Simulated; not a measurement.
# Magnetic state of NiTe2 (Melonite) from several starts

Does NiTe2 (Melonite) prefer parallel or opposed moments?

Main program and level: unnamed code; PBE with U = 6 eV on Ni d; plane-wave spin-polarised DFT, collinear, default PAW files, self-consistent single point.

Most raw output is cut from this account.

The database entry behind the starting cell differs from later determinations by our own check (c about 0.7 % long), so it need not match the best structure at ambient conditions.

In doubt: warnings of the run leave room for a lower electronic state (step 5), so energies may not be the lowest and differences between runs may mislead.

## 1. The starting structure

It takes space group P-3m1 (No. 164, trigonal). Conventional cell: a = 3.861 Å, b = 3.861 Å, c = 5.297 Å, α = 90.00°, β = 90.00°, γ = 120.00°. Nearest to Ni lie 6 Te at 2.59 Å. Nearest to Te lie 3 Ni at 2.59 Å. Farther neighbours and most contacts between anions are not listed.

As a file:

```cif
data_structure
_symmetry_space_group_name_H-M 'P-3m1'
_symmetry_Int_Tables_number 164
_cell_length_a 3.8610
_cell_length_b 3.8610
_cell_length_c 5.2970
_cell_angle_alpha 90.000
_cell_angle_beta 90.000
_cell_angle_gamma 120.000
_cell_volume 68.38
loop_
_atom_site_label
_atom_site_type_symbol
_atom_site_symmetry_multiplicity
_atom_site_Wyckoff_symbol
_atom_site_fract_x
_atom_site_fract_y
_atom_site_fract_z
_atom_site_occupancy
Ni1 Ni 1 a 0.00000 0.00000 0.00000 1
Te1 Te 2 d 0.33333 0.66667 0.25000 1
```

## 2. Run 1 (ferro +)

A self-consistent run from these starting moments shows which magnetic state they lead to.

All moments start parallel, the simplest order.

Input file input.yaml:

```yaml
crystal:
  lattice:
    - [3.861, 0.0, 0.0]
    - [-1.9305, 3.343724084, 0.0]
    - [0.0, 0.0, 5.297]
  atoms:
    - { symbol: Ni, position: [0.0, 0.0, 0.0], spin: 2.0 }
    - { symbol: Te, position: [0.3333333333, 0.6666666667, 0.25] }
    - { symbol: Te, position: [0.6666666667, 0.3333333333, 0.75] }
magnetization:
  spin_polarized: true
kpoints:
  mp_grid: { grid: [8, 8, 6] }
hamiltonian:
  xc: pbe
  hubbard: { sites: [{ species: Ni, l: d, u_eff: 6.0 }] }
scf:
  occupations: { method: fermi_dirac, width: 0.1 }
  lower_state_search: "off"
checkpoint:
  write: ground.run
  compress: false
  write_wavefunctions: false
  write_every: 100000
```

The run is started by

```
$ dft run input.yaml --threads 2 --pin off --max-ram 5120MiB --backend cpu --events-out ev --progress --plain --runs-dir out
```

Elapsed: 9.4 s, on 2 threads of Arm Neoverse V2, shared host; peak memory 0.47 GiB; 18 s of CPU time.

Site moment by atom:

```tsv
atom	site moment (μB)
Ni1	0.459
Te2	-0.028
Te3	-0.028
```

The run ends ferromagnetic, with moments up to 0.459 μB.

## 3. Order 2, typed as antiferro q=(0,1/2,1/2) +−

Wavevectors q are in fractions of the reciprocal vectors of the first cell as typed.

Opposed moments come next.

The cell is doubled to 6 atoms to hold this order.

input.yaml, the sections that differ from step 2:

```yaml
crystal:
  lattice:
    - [3.861, 0.0, 0.0]
    - [-3.861, 6.687448168, 0.0]
    - [-1.9305, 3.343724084, 5.297]
  atoms:
    - { symbol: Ni, position: [0.0, 0.0, 0.0], spin: 2.0 }
    - { symbol: Ni, position: [0.0, 0.5, 0.0], spin: -2.0 }
    - { symbol: Te, position: [0.3333333333, 0.2083333333, 0.25] }
    - { symbol: Te, position: [0.3333333333, 0.7083333333, 0.25] }
    - { symbol: Te, position: [0.6666666667, 0.7916666666, 0.75] }
    - { symbol: Te, position: [0.6666666667, 0.2916666666, 0.75] }
kpoints:
  mp_grid: { grid: [10, 5, 10] }
# magnetization, hamiltonian, scf, checkpoint: as in step 2
```

It took 1.9 min on 2 threads; peak memory 1.8 GiB.

Site moment by atom:

```tsv
atom	site moment (μB)
Ni1	-0.0016
Ni2	0.0016
Te3	0.0000
Te4	0.0000
Te5	0.0000
Te6	0.0000
```

The run ends non-magnetic by the rule used here (no moment over 0.15 μB; the largest is 0.002), 2.94 meV an atom above the first run in free energy.

## 4. Order 3, typed as antiferro q=(0,0,1/2) +−

This order needs a doubled cell of 6 atoms.

This run holds the same structure in another cell (b 7.722 → 3.861 Å, c 6.555 → 10.594 Å, α 53.9 → 90.0°, β 107.1 → 90.0°).

input.yaml, the sections that differ from step 3:

```yaml
crystal:
  lattice:
    - [3.861, 0.0, 0.0]
    - [-1.9305, 3.343724084, 0.0]
    - [0.0, 0.0, 10.594]
  atoms:
    - { symbol: Ni, position: [0.0, 0.0, 0.0], spin: 2.0 }
    - { symbol: Ni, position: [0.0, 0.0, 0.5], spin: -2.0 }
    - { symbol: Te, position: [0.3333333333, 0.6666666667, 0.125] }
    - { symbol: Te, position: [0.3333333333, 0.6666666667, 0.625] }
    - { symbol: Te, position: [0.6666666667, 0.3333333333, 0.375] }
    - { symbol: Te, position: [0.6666666667, 0.3333333333, 0.875] }
kpoints:
  mp_grid: { grid: [8, 8, 3] }
# magnetization, hamiltonian, scf, checkpoint: as in step 3
```

The job ended after 9.7 s (2 threads; peak memory 0.66 GiB; 19 s of CPU time).

The site moment vanishes on all atoms.

The run ends non-magnetic by the rule used here (no moment over 0.15 μB; the largest is 0.000), 3.19 meV an atom above the first run in free energy.

## 5. Start 4: antiferro q=(0,1/2,0) +−

This order needs a doubled cell of 6 atoms.

This run holds the same structure in another cell (b 3.861 → 7.722 Å, c 10.594 → 5.297 Å).

input.yaml, the sections that differ from step 4:

```yaml
crystal:
  lattice:
    - [3.861, 0.0, 0.0]
    - [-3.861, 6.687448168, 0.0]
    - [0.0, 0.0, 5.297]
  atoms:
    - { symbol: Ni, position: [0.0, 0.0, 0.0], spin: 2.0 }
    - { symbol: Ni, position: [0.0, 0.5, 0.0], spin: -2.0 }
    - { symbol: Te, position: [0.3333333333, 0.3333333334, 0.25] }
    - { symbol: Te, position: [0.3333333333, 0.8333333333, 0.25] }
    - { symbol: Te, position: [0.6666666667, 0.1666666666, 0.75] }
    - { symbol: Te, position: [0.6666666667, 0.6666666666, 0.75] }
kpoints:
  mp_grid: { grid: [8, 4, 6] }
# magnetization, hamiltonian, scf, checkpoint: as in step 4
```

It took 96 s on 2 threads; peak memory 1.1 GiB; 3.1 min of CPU time.

The run ends non-magnetic by the rule used here (no moment over 0.15 μB; the largest is 0.000), 3.19 meV an atom above the first run in free energy.

## 6. The states side by side

Lowest of the starts tried; no proof of the ground state; «order kept» is no where a typed moment turned over or fell under 0.15 μB. Ranking, by row:

```tsv
typed order	final state	order kept	energy over the lowest (meV an atom)	energy (meV a magnetic atom)	largest moment (μB)	net moment (μB a cell)	atoms
ferro +	ferromagnetic	yes	0	0	0.459	0.363	3
antiferro q=(0,1/2,1/2) +-	non-magnetic	no	2.941	8.824	0.002	0	6
antiferro q=(0,1/2,0) +-	non-magnetic	no	3.193	9.58	0	0	6
antiferro q=(0,0,1/2) +-	non-magnetic	no	3.193	9.58	0	0	6
```

## 7. Results

```
lowest state found                : ferromagnetic (typed ferro +)
largest site moment in that state : 0.459 μB
net moment a cell in that state   : 0.36 μB
next state                        : non-magnetic, 8.82 meV a magnetic atom higher
```

What this shows: Of the runs that finished, the ferromagnetic state from the start «ferro +» lies lowest, with moments up to 0.459 μB, 8.8 meV a magnetic atom below the next, a non-magnetic state. That difference is the free energy gained by forming the moments at this smearing; at zero width it is larger. 3 of 4 starts lost or turned typed moments, so their energies belong to the state reached, not the one typed. These are free energies at a smearing of 0.1 eV.

To bear in mind: The k meshes of the cells are not all equivalent, which blurs small differences. Only free energies at a smearing of 0.1 eV are compared; with states at the Fermi level the differences shift at zero width. Only the starts of this study were tried; further patterns, canted and longer-period orders are not in the ranking. The cell is a database entry; whether it is the phase that this substance takes at low temperature was not checked, so the results belong to this structure alone. The program's own search for lower states was off in the run that this rests on. This state has no gap, for one spin at least. Whether the real crystal is a metal was not checked: correlation or a distortion that this level or cell lacks can open a gap in such compounds, and a U can create order in a metal.

[Logs and program files are shortened in this print: banners, set-up blocks, solver, clock and traceback lines can be left out without a mark of their own.]

[Logs are printed without paths, hosts, clocks, repeated set-up lines and the standing remarks that a program may print on its own settings, such as how far it seeks lower states.]

[Hosts, paths, dates, database ids (printed as entryN), source tags and the programs' standing remarks are cut or masked in the printed files.]

[Where a cell is said to come from a database of computed structures, the database is the Materials Project.]
